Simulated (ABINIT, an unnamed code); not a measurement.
# Excitons of AlGaN2 (P-4m2): kernels and approximations, part 2 of 2

Aim: the absorption spectrum of AlGaN2 (P-4m2) with electron-hole interaction, and what each part of the kernel does.

ABINIT 10.8.3 and the unnamed code; LDA and many-body steps on it, plane waves. Known limits of the many-body steps: not at the basis limit; exchange with frozen shells missing; no spin-orbit coupling; coarse k mesh; bindings not settled in the k mesh.

So far. Step 8 (Dielectric constant by perturbation theory): The field response gives a mean ε∞ of 5.16, which the model screening below takes as its input. Step 10 (Empty states on the mesh, 4×4×4 mesh, 29 bands): On this mesh the gap is 3.268 eV.

### 12. Empty states on the mesh, 6×6×4 mesh, 29 bands

This step: DFT, LDA, plane waves, norm-conserving pseudopotentials.

Input file run.abi:

```
acell 3*1.0 Angstrom
rprim 
  3.140877048700 0.000000000000 0.000000000000
  0.000000000000 3.140877048700 0.000000000000
  0.000000000000 0.000000000000 4.423837940000
ntypat 3
znucl 13 31 7
natom 4
typat 1 2 3 3
xred 
  0.500000000000 0.500000000000 0.500000000000
  0.000000000000 0.000000000000 0.000000000000
  0.500000000000 0.000000000000 0.738264810000
  0.000000000000 0.500000000000 0.261735190000
pp_dirpath "pseudos"
pseudos "Al.upf, Ga.upf, N.upf"
ecut 36
ngkpt 6 6 4
nshiftk 1
shiftk 0.11 0.21 0.31
kptopt 3
chksymbreak 0
iscf -2
irdden 1
istwfk *1
nband 29
nbdbuf 4
tolwfr 1e-09
nstep 60
prtvol 0
indata_prefix "in"
outdata_prefix "out"
tmpdata_prefix "tmp"
```

Started as:

```bash
> OMP_NUM_THREADS=1 mpirun -n 4 abinit run.abi > log
```

This step gave:

| Property | Result |
| --- | --- |
| gap | 3.151 eV |
| k of the valence top | 0.0183, 0.035, 0.0775 |
| k of the conduction bottom | 0.0183, 0.035, 0.0775 |
| least direct gap | 3.151 eV |
| k points computed | 144 |
| lowest point of the top converged band, above the valence top | 17.18 eV |

On this mesh the gap is 3.151 eV.

### 13. Denser, shifted k mesh (6×6×4)

This step: Bethe-Salpeter equation on LDA with a scissors shift, plane waves, norm-conserving pseudopotentials.

run.abi: that of step 12 with these lines changed.

```diff
@@ -22,10 +22,23 @@
 chksymbreak 0
-iscf -2
+istwfk *1
+occopt 1
+irdwfk 1
+optdriver 99
+bs_calctype 1
+mbpt_sciss 0.987 eV
+bs_loband 8
+nband 16
+bs_exchange_term 1
+bs_coulomb_term 21
+bs_coupling 0
+bs_algorithm 2
+bs_freq_mesh 0 10 0.1 eV
+zcut 0.15 eV
+ecuteps 3
+ecutwfn 18
+inclvkb 2
+mdf_epsinf 5.16
 irdden 1
-istwfk *1
-nband 29
-nbdbuf 4
-tolwfr 1e-09
-nstep 60
-prtvol 0
+bs_haydock_niter 300
+bs_haydock_tol -0.02 0
 indata_prefix "in"
```

This step gave:

| Item | Value |
| --- | --- |
| direct gap of the transition levels | 4.138 eV |
| transitions in the window | 2592 |
| Coulomb term of one mesh cell | 0.4293 eV |

### 14. Window without empty bands

run.abi: that of step 13 with these lines changed.

```diff
@@ -17,6 +17,6 @@
 ecut 36
-ngkpt 6 6 4
+ngkpt 4 4 2
 nshiftk 1
-shiftk 0.11 0.21 0.31
-kptopt 3
+shiftk 0 0 0
+kptopt 1
 chksymbreak 0
@@ -28,17 +28,14 @@
 mbpt_sciss 0.987 eV
-bs_loband 8
-nband 16
+bs_loband 10
+nband 13
 bs_exchange_term 1
-bs_coulomb_term 21
+bs_coulomb_term 11
 bs_coupling 0
-bs_algorithm 2
-bs_freq_mesh 0 10 0.1 eV
+bs_algorithm 1
+bs_freq_mesh 0 7 0.05 eV
 zcut 0.15 eV
-ecuteps 3
+ecuteps 3.6
 ecutwfn 18
 inclvkb 2
-mdf_epsinf 5.16
-irdden 1
-bs_haydock_niter 300
-bs_haydock_tol -0.02 0
+irdscr 1
 indata_prefix "in"
```

The run stopped with an error.

The program's words: BSp%nbnds cannot be smaller than homo while BSp%nbnds = 13 and Dtset%nelect =    26.00

The fault put into this input: window without empty bands.

### 15. The runs together

| run | mesh | transitions | broadening (eV) | direct gap (eV) | lowest state (eV) | binding (eV) | mesh cell's term (eV) | tallest peak (eV) | height |
| --- | --- | --- | --- | --- | --- | --- | --- | --- | --- |
| excitons | 4×4×2 | 576 | 0.15 | 3.869 | 3.266 | 0.603 | 0.674 | 5.90 | 12.6 |
| triplet (no exchange term) | 4×4×2 | 320 | 0.15 | 3.869 | 3.218 | 0.651 | 0.674 | - | - |
| beyond Tamm-Dancoff | 4×4×2 | 320 | 0.15 | 3.869 | 3.270 | 0.599 | 0.674 | 5.95 | 11.8 |
| model screening | 4×4×2 | 576 | 0.15 | 3.869 | - | - | 0.709 | 5.90 | 13.0 |
| denser, shifted k mesh (4×4×4) | 4×4×4 | 1152 | 0.15 | 4.255 | - | - | 0.563 | 6.20 | 11.4 |
| denser, shifted k mesh (6×6×4) | 6×6×4 | 2592 | 0.15 | 4.138 | - | - | 0.429 | 6.30 | 10.5 |

### 16. Summary of results

| Property | Result |
| --- | --- |
| excitons | lowest state 3.266 eV (not settled in the k mesh) |
| triplet (no exchange term) | lowest state 3.218 eV (not settled in the k mesh) |
| beyond Tamm-Dancoff | lowest state 3.270 eV (not settled in the k mesh) |
| model screening | tallest peak 5.9 eV |
| denser, shifted k mesh (4×4×4) | tallest peak 6.2 eV |
| denser, shifted k mesh (6×6×4) | tallest peak 6.3 eV |

On the 4×4×2 mesh the lowest exciton lies at 3.266 eV, 0.603 eV below the direct gap; one cell of the mesh carries a screened Coulomb term of 0.67 eV by a cubic estimate, rough for this lattice, so this binding is not shown settled. Triplet (no exchange term), against «excitons (4×4×2)»: the lowest state moves by −0.047 eV (keys changed: bs_loband, nband, bs_exchange_term and bs_freq_mesh). Triplets are dark. Beyond Tamm-Dancoff, against «excitons (4×4×2)»: the lowest state stays within 0.01 eV (keys changed: bs_loband, nband, bs_coupling and bs_freq_mesh). Model screening, against «excitons (4×4×2)»: the tallest peak stays (keys changed: bs_coulomb_term, bs_algorithm, irdscr, mdf_epsinf, irdden, bs_haydock_niter and bs_haydock_tol). Denser, shifted k mesh (4×4×4), against «model screening (4×4×2)»: the tallest peak goes from 5.90 eV to 6.20 eV (keys changed: ngkpt, shiftk, kptopt and ecuteps). Denser, shifted k mesh (6×6×4), against «denser, shifted k mesh (4×4×4)»: the tallest peak goes from 6.20 eV to 6.30 eV (keys changed: ngkpt). For «beyond Tamm-Dancoff» the program prints the energy to 0.01 eV alone, so further digits and smaller shifts mean nothing. Lines within a few meV of each other can be one level split by numerical noise, or distinct levels. Screening is static and electronic alone, and only transitions inside the band window count. The 4×4×2 mesh is coarse for this cell, which bears on the long-range parts of exchange and screening. The norm-conserving file of at least one element keeps a d shell over frozen s and p shells of the same row. Exchange with those shells is missing from the self-energy, an error of 0.3 to 0.9 eV in cases checked, whose sign depends on which edge lies on those atoms. The many-body steps are scalar-relativistic: spin-orbit coupling is not in them.

[Paths, hosts, dates, memory and timing lines, banners, echoed tables and standing remarks are left out of the program output.]

[Logs are printed without paths, hosts, clocks, repeated set-up lines and the standing remarks that a program may print on its own settings, such as how far it seeks lower states.]

[Runs of the session that timed out or met a known fault of the program may be left out.]

[Hosts, paths, dates, database ids (printed as entryN), source tags and the programs' standing remarks are cut or masked in the printed files.]

[G0W0 gaps are taken among the corrected bands and points alone; a level outside them can change the order at an edge.]

[Where the unnamed code stands beside ABINIT at settings called matched, ABINIT's density can come from a denser mesh and the files from another edition; pairs whose starting gaps differed by over 0.03 eV were left out, so agreement reads better than it is.]
